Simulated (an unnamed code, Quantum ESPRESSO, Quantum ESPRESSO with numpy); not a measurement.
# NaHO: band edges in two programs, part 3 of 4

How far can the band-edge numbers of NaHO be trusted? Compute them twice, with different programs.

Quantum ESPRESSO 7.5 and the unnamed code; DFT PBEsol, scalar-relativistic, plane waves, GBRV ultrasoft pseudopotentials (the session's first sound run).

So far, gap on the ground-state mesh (eV): step 2 (ground state, Quantum ESPRESSO) 3.36.

### Step 5. Transport from the interpolated bands, Quantum ESPRESSO

Boltzmann transport with one relaxation time: doping only moves the chemical potential, and τ drops out of the Seebeck and Hall coefficients.

This step: DFT PBEsol, scalar-relativistic, plane waves, GBRV ultrasoft pseudopotentials (Quantum ESPRESSO with numpy post-processing).

Numbers from this step:

```yaml
hole_density_of_states_mass_at_300_k: 7.94 m_e, all valleys
electron_density_of_states_mass_at_300_k: 0.435 m_e, all valleys; rough where light
gap_used: 3.357 eV
```

Mean of the diagonal. Seebeck coefficient against n-type doping:

```
n-type doping (cm^-3)  300 K (μV/K)  600 K (μV/K)  900 K (μV/K)
               1.0e17          -583          -674          -728
               1.0e18          -385          -476          -530
               3.0e18          -293          -382          -436
               1.0e19          -196          -281          -334
               3.0e19             -          -194          -243
               1.0e20             -          -112          -153
               3.0e20         -31.9         -60.3         -87.8
               1.0e21         -11.8         -29.3         -43.9
```

Mean of the diagonal. Table of Seebeck coefficient by p-type doping:

```
p-type doping (cm^-3)  300 K (μV/K)  600 K (μV/K)  900 K (μV/K)
               1.0e17           962          1051          1094
               1.0e18           763           853           895
               3.0e18           669           758           800
               1.0e19           565           654           697
               3.0e19           471           560           602
               1.0e20           368           456           498
               3.0e20           277           362           404
               1.0e21           184           262           301
```

Settings: bands on 12×12×12 points, 1105 star functions (5 a point), sums on 63×63×63; no shift of the gap.

### Step 6. Deformation potentials, Quantum ESPRESSO

Levels of different cells share no zero. Differences between bands need none; single edges are taken against the potential at the nuclei and a deep semicore band.

Numbers from this step:

```yaml
modulus_for_uniform_scaling_voigt: 33.5 GPa
conduction_volume_potential: -1.844 eV, from the deepest semicore band
valence_volume_potential: 1.625 eV, from the deepest semicore band
longitudinal_constants: 37.4, 37.4, 50.3 GPa, along x, y and z of the run's Cartesian frame, ions relaxed
effective_acoustic_potentials: 1.82, 1.74 eV, electrons and holes, as the scattering model takes them: the volume part, with a shear part where a uniaxial potential or b and d were obtained; below cubic symmetry the r.m.s. over the strain directions that were run, each counted once
bulk_modulus: 32.2 GPa
volume_deformation_potential_of_the_gap: -3.469 eV, dE_gap/dlnV
pressure_coefficient_of_the_gap: 102.9 meV/GPa
```

Central differences at +-0.01; hydro per unit volume strain; mean over a degenerate set; potential at the nuclei: smooth potential under a Gaussian of 0.2 Å, mean over atoms; neither reference gives absolute potentials. Deformation, by row:

```
strain        band  point  kx (Å⁻¹)  ky (Å⁻¹)  kz (Å⁻¹)  dE/d(strain), from the electrostatic potential at the nuclei (eV)  the same from the deepest semicore band (eV)  lowest branch less the mean (eV)  highest branch less the mean (eV)
 hydro  conduction      Γ         0         0         0                                                             -3.462                                        -1.844                                 -                                  -
 hydro     valence      Γ         0         0         0                                                              0.007                                         1.625                                 0                                  0
    xx  conduction      Γ         0         0         0                                                             -3.832                                        -1.629                                 -                                  -
    xx     valence      Γ         0         0         0                                                              0.035                                         2.238                            -0.737                              0.737
    zz  conduction      Γ         0         0         0                                                             -2.542                                        -1.999                                 -                                  -
    zz     valence      Γ         0         0         0                                                              0.181                                         0.724                                 0                                  0
```

One per cent more volume, by uniform scaling, moves the gap of 3.36 eV by -35 meV.

### Step 7. Zone-centre phonons and dielectric response, Quantum ESPRESSO

The response to fields and displacements at Γ gives ε∞, the Born charges and the optical modes.

This step: DFT PBEsol, scalar-relativistic, plane waves, GBRV ultrasoft pseudopotentials (Quantum ESPRESSO 7.5).

Input file ph.in:

```
phonons
&INPUTPH
  prefix = 'x'
  outdir = './tmp'
  fildyn = 'g.dyn'
  tr2_ph = 1.0d-16
  epsil  = .true.
/
0.000000000 0.000000000 0.000000000
```

Input file scf.in:

```
&CONTROL
  calculation = 'scf'
  prefix      = 'x'
  outdir      = './tmp'
  pseudo_dir  = './pseudo'
  tprnfor     = .true.
  tstress     = .true.
/
&SYSTEM
  ibrav       = 0
  nat         = 3
  ntyp        = 3
  ecutwfc     = 45.0
  ecutrho     = 270.0
  occupations = 'fixed'
  nbnd        = 10
/
&ELECTRONS
  conv_thr         = 1.0d-12
  mixing_beta      = 0.7
  electron_maxstep = 100
/
ATOMIC_SPECIES
 Na     22.9898  Na.upf
 H       1.0080  H.upf
 O      15.9990  O.upf
CELL_PARAMETERS angstrom
     1.878585722    1.084601972    2.464247076
    -1.878585722    1.084601972    2.464247076
     0.000000000   -2.169203944    2.464247076
ATOMIC_POSITIONS crystal
 Na     0.017085973   0.017085973   0.017085973
 H      0.614552942   0.614552942   0.614552942
 O      0.481566085   0.481566085   0.481566085
K_POINTS automatic
 9 9 9 0 0 0
```

Started as:

```bash
OMP_NUM_THREADS=1 mpirun -n 4 ph.x -nk 4 -in ph.in > ph.out
```

The program printed:

```text
[banner, memory and clock lines left out]
Program PHONON v.7.5

     ./tmp/x.save/

     IMPORTANT: XC functional enforced from input :
     Exchange-correlation= PBESOL
                           (   1   4  10   8   0   0   0)
     Any further DFT definition will be discarded
     Please, verify this is what you really want

     G-vector sticks info

     Check: negative core charge=   -0.000003
     Reading collected, re-writing distributed wavefunctions in ./tmp/

     Number and degeneracy of irreps per q-point
       N         xq(1)         xq(2)         xq(3)   N irreps
       1   0.000000000   0.000000000   0.000000000       6
        1   1   1   2   2   2

     Calculation of q =    0.0000000   0.0000000   0.0000000

     phonons

     bravais-lattice index     =            0
     lattice parameter (alat)  =       6.2039  a.u.
     unit-cell volume          =     203.2982 (a.u.)^3
     number of atoms/cell      =            3
     number of atomic types    =            3
     kinetic-energy cut-off    =      45.0000  Ry
     charge density cut-off    =     270.0000  Ry
     convergence threshold     =      1.0E-16
     beta                      =       0.7000
     number of iterations used =            4
     Exchange-correlation= PBESOL
                           (   1   4  10   8   0   0   0)

     celldm(1)=    6.20393  celldm(2)=    0.00000  celldm(3)=    0.00000
     celldm(4)=    0.00000  celldm(5)=    0.00000  celldm(6)=    0.00000

     crystal axes: (cart. coord. in units of alat)
               a(1) = (  0.5722  0.3304  0.7506 )
               a(2) = ( -0.5722  0.3304  0.7506 )
               a(3) = (  0.0000 -0.6607  0.7506 )

     reciprocal axes: (cart. coord. in units 2 pi/alat)
               b(1) = (  0.8738  0.5045  0.4441 )
               b(2) = ( -0.8738  0.5045  0.4441 )
               b(3) = (  0.0000 -1.0090  0.4441 )

     Atoms inside the unit cell:

     Cartesian axes

     site n.  atom      mass           positions (alat units)
        1  Na     22.9898   tau(    1) = (   -0.00000   -0.00000    0.03847  )
        2  H       1.0080   tau(    2) = (    0.00000   -0.00000    1.38387  )
        3  O      15.9990   tau(    3) = (    0.00000    0.00000    1.08441  )

     Computing dynamical matrix for
                    q = (   0.0000000   0.0000000   0.0000000 )

      7 Sym.Ops. (with q -> -q+G )

     G cutoff =  263.2318  (  15211 G-vectors)     FFT grid: ( 36, 36, 36)
     G cutoff =  175.4878  (   8275 G-vectors)  smooth grid: ( 27, 27, 27)
     number of k points=    85
                       cart. coord. in units 2pi/alat
        k(    1) = (   0.0000000   0.0000000   0.0000000), wk =   0.0027435
        k(    2) = (   0.0000000  -0.1121074   0.0493424), wk =   0.0164609
        k(    3) = (   0.0000000  -0.2242147   0.0986848), wk =   0.0164609
        k(    4) = (   0.0000000  -0.3363221   0.1480272), wk =   0.0164609
        k(    5) = (   0.0000000  -0.4484294   0.1973696), wk =   0.0164609
        k(    6) = (  -0.0970878  -0.0560537   0.0986848), wk =   0.0164609
        k(    7) = (  -0.0970878  -0.1681610   0.1480272), wk =   0.0329218
        k(    8) = (  -0.0970878  -0.2802684   0.1973696), wk =   0.0329218
        k(    9) = (  -0.0970878  -0.3923758   0.2467120), wk =   0.0329218
        k(   10) = (  -0.0970878   0.5044831  -0.1480272), wk =   0.0329218
        k(   11) = (  -0.0970878   0.3923758  -0.0986848), wk =   0.0329218
        k(   12) = (  -0.0970878   0.2802684  -0.0493424), wk =   0.0329218
        k(   13) = (  -0.0970878   0.1681610  -0.0000000), wk =   0.0164609
        k(   14) = (  -0.1941756  -0.1121074   0.1973696), wk =   0.0164609
        k(   15) = (  -0.1941756  -0.2242147   0.2467120), wk =   0.0329218
        k(   16) = (  -0.1941756  -0.3363221   0.2960544), wk =   0.0329218
[...]
k(   78) = (  -0.0000000   0.7847515   0.0986848), wk =   0.0164609
        k(   79) = (  -0.0000000   0.6726441   0.1480272), wk =   0.0164609
        k(   80) = (  -0.0970878  -0.0560537   0.5427664), wk =   0.0164609
        k(   81) = (  -0.0970878   0.8408052   0.1480272), wk =   0.0329218
        k(   82) = (  -0.0970878   0.7286978   0.1973696), wk =   0.0329218
        k(   83) = (   0.6796147   0.3923758  -0.2467120), wk =   0.0164609
        k(   84) = (  -0.0000000   0.0000000   0.5921088), wk =   0.0054870
        k(   85) = (  -0.0000000   0.8968589   0.1973696), wk =   0.0164609

     PseudoPot. # 1 for Na read from file:
     ./pseudo/Na.upf
     Pseudo is Ultrasoft, Zval =  9.0
     Using radial grid of  819 points,  5 beta functions with:
                l(1) =   0
                l(2) =   0
                l(3) =   1
                l(4) =   1
                l(5) =   2
     Q(r) pseudized with  8 coefficients,  rinner =    1.250   1.250   1.250
                                                       1.250   1.250

     PseudoPot. # 2 for H  read from file:
     ./pseudo/H.upf
     Pseudo is Ultrasoft, Zval =  1.0
     Using radial grid of  615 points,  2 beta functions with:
                l(1) =   0
                l(2) =   0
     Q(r) pseudized with  8 coefficients,  rinner =    0.700

     PseudoPot. # 3 for O  read from file:
     ./pseudo/O.upf
     Pseudo is Ultrasoft + core correction, Zval =  6.0
     Using radial grid of  737 points,  5 beta functions with:
                l(1) =   0
                l(2) =   0
                l(3) =   1
                l(4) =   1
                l(5) =   2
     Q(r) pseudized with  8 coefficients,  rinner =    0.900   0.900   0.900
                                                       0.900   0.900

     Mode symmetry, C_3v (3m)   point group:

     Electric field:
     Dielectric constant
     Born effective charges as d Force / d E

     Atomic displacements:
     There are    6 irreducible representations

     Representation     1      1 modes -  To be done

     Representation     2      1 modes -  To be done

     Representation     3      1 modes -  To be done

     Representation     4      2 modes -  To be done

     Representation     5      2 modes -  To be done

     Representation     6      2 modes -  To be done

     Alpha used in Ewald sum =   2.7000

     Electric Fields Calculation

      thresh= 1.000E-02 alpha_mix =  0.700 |ddv_scf|^2 =  6.766E-08

      thresh= 2.601E-05 alpha_mix =  0.700 |ddv_scf|^2 =  3.568E-08

      thresh= 1.889E-05 alpha_mix =  0.700 |ddv_scf|^2 =  6.026E-09

      thresh= 7.762E-06 alpha_mix =  0.700 |ddv_scf|^2 =  7.638E-11

      thresh= 8.740E-07 alpha_mix =  0.700 |ddv_scf|^2 =  5.940E-13

      thresh= 7.707E-08 alpha_mix =  0.700 |ddv_scf|^2 =  3.388E-14

      thresh= 1.841E-08 alpha_mix =  0.700 |ddv_scf|^2 =  1.784E-15

      thresh= 4.223E-09 alpha_mix =  0.700 |ddv_scf|^2 =  4.223E-17

     End of electric fields calculation

          Dielectric constant in cartesian axis

          (       2.563967870      -0.000000000      -0.000000000 )
          (      -0.000000000       2.563967871      -0.000000000 )
          (      -0.000000000      -0.000000000       2.398234565 )

          Effective charges (d Force / dE) in cartesian axis without acoustic sum rule applied (asr)

           atom    1  Na    Mean Z*:        1.01664
      Ex  (        1.02022       -0.00000        0.00000 )
      Ey  (       -0.00000        1.02022       -0.00000 )
      Ez  (        0.00000       -0.00000        1.00950 )
           atom    2  H     Mean Z*:        0.28768
      Ex  (        0.36110        0.00000       -0.00000 )
      Ey  (       -0.00000        0.36110        0.00000 )
      Ez  (        0.00000       -0.00000        0.14083 )
           atom    3  O     Mean Z*:       -1.30431
      Ex  (       -1.38109       -0.00000       -0.00000 )
      Ey  (       -0.00000       -1.38109       -0.00000 )
      Ez  (       -0.00000       -0.00000       -1.15076 )

          Effective charges Sum: Mean:        0.00001
              0.00023       -0.00000       -0.00000
             -0.00000        0.00023       -0.00000
             -0.00000       -0.00000       -0.00043

          Effective charges (d Force / dE) in cartesian axis with asr applied:
           atom    1  Na    Mean Z*:        1.01664
      E*x (        1.02014        0.00000        0.00000 )
      E*y (       -0.00000        1.02014       -0.00000 )
      E*z (        0.00000       -0.00000        1.00964 )
           atom    2  H     Mean Z*:        0.28767
      E*x (        0.36102        0.00000        0.00000 )
      E*y (        0.00000        0.36102        0.00000 )
      E*z (        0.00000        0.00000        0.14097 )
           atom    3  O     Mean Z*:       -1.30432
      E*x (       -1.38116       -0.00000       -0.00000 )
      E*y (       -0.00000       -1.38116        0.00000 )
      E*z (       -0.00000        0.00000       -1.15062 )

     Representation #   1 mode #   1

     Self-consistent Calculation

      thresh= 1.000E-02 alpha_mix =  0.700 |ddv_scf|^2 =  8.654E-06

      thresh= 2.942E-04 alpha_mix =  0.700 |ddv_scf|^2 =  1.750E-07

      thresh= 4.184E-05 alpha_mix =  0.700 |ddv_scf|^2 =  1.299E-07

      thresh= 3.604E-05 alpha_mix =  0.700 |ddv_scf|^2 =  5.617E-10

      thresh= 2.370E-06 alpha_mix =  0.700 |ddv_scf|^2 =  9.823E-12

      thresh= 3.134E-07 alpha_mix =  0.700 |ddv_scf|^2 =  5.217E-13

      thresh= 7.223E-08 alpha_mix =  0.700 |ddv_scf|^2 =  7.042E-14

      thresh= 2.654E-08 alpha_mix =  0.700 |ddv_scf|^2 =  2.098E-16

[...]
End of self-consistent calculation

     Convergence has been achieved

     Representation #   2 mode #   2

     Self-consistent Calculation

[...]
End of self-consistent calculation

     Convergence has been achieved

     Representation #   3 mode #   3

     Self-consistent Calculation

[...]
End of self-consistent calculation

     Convergence has been achieved

     Representation #   4 modes #   4   5

     Self-consistent Calculation

[...]
End of self-consistent calculation

     Convergence has been achieved

     Representation #   5 modes #   6   7

     Self-consistent Calculation

[...]
thresh= 1.220E-09 alpha_mix =  0.700 |ddv_scf|^2 =  1.521E-18

     End of self-consistent calculation

     Convergence has been achieved

     Representation #   6 modes #   8   9

     Self-consistent Calculation

      thresh= 1.000E-02 alpha_mix =  0.700 |ddv_scf|^2 =  5.514E-06

      thresh= 2.348E-04 alpha_mix =  0.700 |ddv_scf|^2 =  8.194E-08

      thresh= 2.863E-05 alpha_mix =  0.700 |ddv_scf|^2 =  6.430E-10

      thresh= 2.536E-06 alpha_mix =  0.700 |ddv_scf|^2 =  4.723E-11

      thresh= 6.872E-07 alpha_mix =  0.700 |ddv_scf|^2 =  4.470E-13

      thresh= 6.685E-08 alpha_mix =  0.700 |ddv_scf|^2 =  5.405E-16

      thresh= 2.325E-09 alpha_mix =  0.700 |ddv_scf|^2 =  4.739E-17

     End of self-consistent calculation

     Convergence has been achieved

     Number of q in the star =    1
     List of q in the star:
          1   0.000000000   0.000000000   0.000000000

          Dielectric constant in cartesian axis

          (       2.563967870      -0.000000000      -0.000000000 )
          (      -0.000000000       2.563967871      -0.000000000 )
          (      -0.000000000      -0.000000000       2.398234565 )

          Effective charges (d Force / dE) in cartesian axis without acoustic sum rule applied (asr)

           atom    1  Na    Mean Z*:        1.01664
      Ex  (        1.02022       -0.00000        0.00000 )
      Ey  (       -0.00000        1.02022       -0.00000 )
      Ez  (        0.00000       -0.00000        1.00950 )
           atom    2  H     Mean Z*:        0.28768
      Ex  (        0.36110        0.00000       -0.00000 )
      Ey  (       -0.00000        0.36110        0.00000 )
      Ez  (        0.00000       -0.00000        0.14083 )
           atom    3  O     Mean Z*:       -1.30431
      Ex  (       -1.38109       -0.00000       -0.00000 )
      Ey  (       -0.00000       -1.38109       -0.00000 )
      Ez  (       -0.00000       -0.00000       -1.15076 )

          Effective charges Sum: Mean:        0.00001
              0.00023       -0.00000       -0.00000
             -0.00000        0.00023       -0.00000
             -0.00000       -0.00000       -0.00043

          Effective charges (d Force / dE) in cartesian axis with asr applied:
           atom    1  Na    Mean Z*:        1.01664
      E*x (        1.02014        0.00000        0.00000 )
      E*y (       -0.00000        1.02014       -0.00000 )
      E*z (        0.00000       -0.00000        1.00964 )
           atom    2  H     Mean Z*:        0.28767
      E*x (        0.36102        0.00000        0.00000 )
      E*y (        0.00000        0.36102        0.00000 )
      E*z (        0.00000        0.00000        0.14097 )
           atom    3  O     Mean Z*:       -1.30432
      E*x (       -1.38116       -0.00000       -0.00000 )
      E*y (       -0.00000       -1.38116        0.00000 )
      E*z (       -0.00000        0.00000       -1.15062 )

     Diagonalizing the dynamical matrix

     q = (    0.000000000   0.000000000   0.000000000 )

 **************************************************************************
     freq (    1) =      -0.130082 [THz] =      -4.339078 [cm-1]
     freq (    2) =      -0.095596 [THz] =      -3.188752 [cm-1]
     freq (    3) =      -0.095596 [THz] =      -3.188752 [cm-1]
     freq (    4) =       4.279318 [THz] =     142.742672 [cm-1]
     freq (    5) =       6.561360 [THz] =     218.863410 [cm-1]
     freq (    6) =       6.561360 [THz] =     218.863410 [cm-1]
     freq (    7) =      21.395791 [THz] =     713.686752 [cm-1]
     freq (    8) =      21.395791 [THz] =     713.686752 [cm-1]
     freq (    9) =     112.038867 [THz] =    3737.214330 [cm-1]
 **************************************************************************

     Mode symmetry, C_3v (3m)   point group:

     freq (   1-   1) =         -4.3  [cm-1]   --> A_1  L_1        I+R
     freq (   2-   3) =         -3.2  [cm-1]   --> E    L_3        I+R
     freq (   4-   4) =        142.7  [cm-1]   --> A_1  L_1        I+R
     freq (   5-   6) =        218.9  [cm-1]   --> E    L_3        I+R
     freq (   7-   8) =        713.7  [cm-1]   --> E    L_3        I+R
     freq (   9-   9) =       3737.2  [cm-1]   --> A_1  L_1        I+R
```

ε∞:

```
2.56 0.00 0.00
0.00 2.56 0.00
0.00 0.00 2.40
```

Born charge (rows field, columns displacement), before the sum rule (e), principal values of the symmetric part by kind of site:

```
atom  atoms with these values    low  middle   high   mean
 Na1                        1   1.01    1.02   1.02   1.02
  H2                        1   0.14    0.36   0.36   0.29
  O3                        1  -1.38   -1.38  -1.15  -1.30
```

In full for H2:

```
0.36 0.00 0.00
0.00 0.36 0.00
0.00 0.00 0.14
```

Normalised displacements of the dynamical-matrix file; no sum rule. The modes at Γ (shares of kinetic energy by element, %):

```
mode  frequency (cm⁻¹)     symmetry  Na %  H %  O %
   1              -4.3  A_1 L_1 I+R    58    3   40
   2              -3.2    E L_3 I+R    57    3   40
   3              -3.2    E L_3 I+R    57    3   40
   4             142.7  A_1 L_1 I+R    42    3   54
   5             218.9    E L_3 I+R    39    1   60
   6             218.9    E L_3 I+R    39    1   60
   7             713.7    E L_3 I+R     3   97    0
   8             713.7    E L_3 I+R     3   97    0
   9            3737.2  A_1 L_1 I+R     0   94    6
```

Displacements in mode 4 (142.7 cm⁻¹), the largest set to 1:
```
Na1  0.00  0.00  0.74
H2   0.00  0.00 -1.00
O3   0.00  0.00 -1.00
```

Displacements in mode 7 (713.7 cm⁻¹), the largest set to 1:
```
Na1  0.04  0.00  0.00
H2  -1.00  0.00  0.00
O3   0.01  0.00  0.00
```

The principal values of the ε∞ are 2.40, 2.56 and 2.56. Mean Born charge (rows field, columns displacement), before the sum rule: Na1 1.02, H2 0.29, O3 -1.30 e.

[end of part 3 of 4]

[Launcher and loader lines and one remark on files are left out of these logs.]

[Logs are printed without paths, hosts, clocks, repeated set-up lines and the standing remarks that a program may print on its own settings, such as how far it seeks lower states.]

[Hosts, paths, dates, database ids (printed as entryN), source tags and the programs' standing remarks are cut or masked in the printed files.]
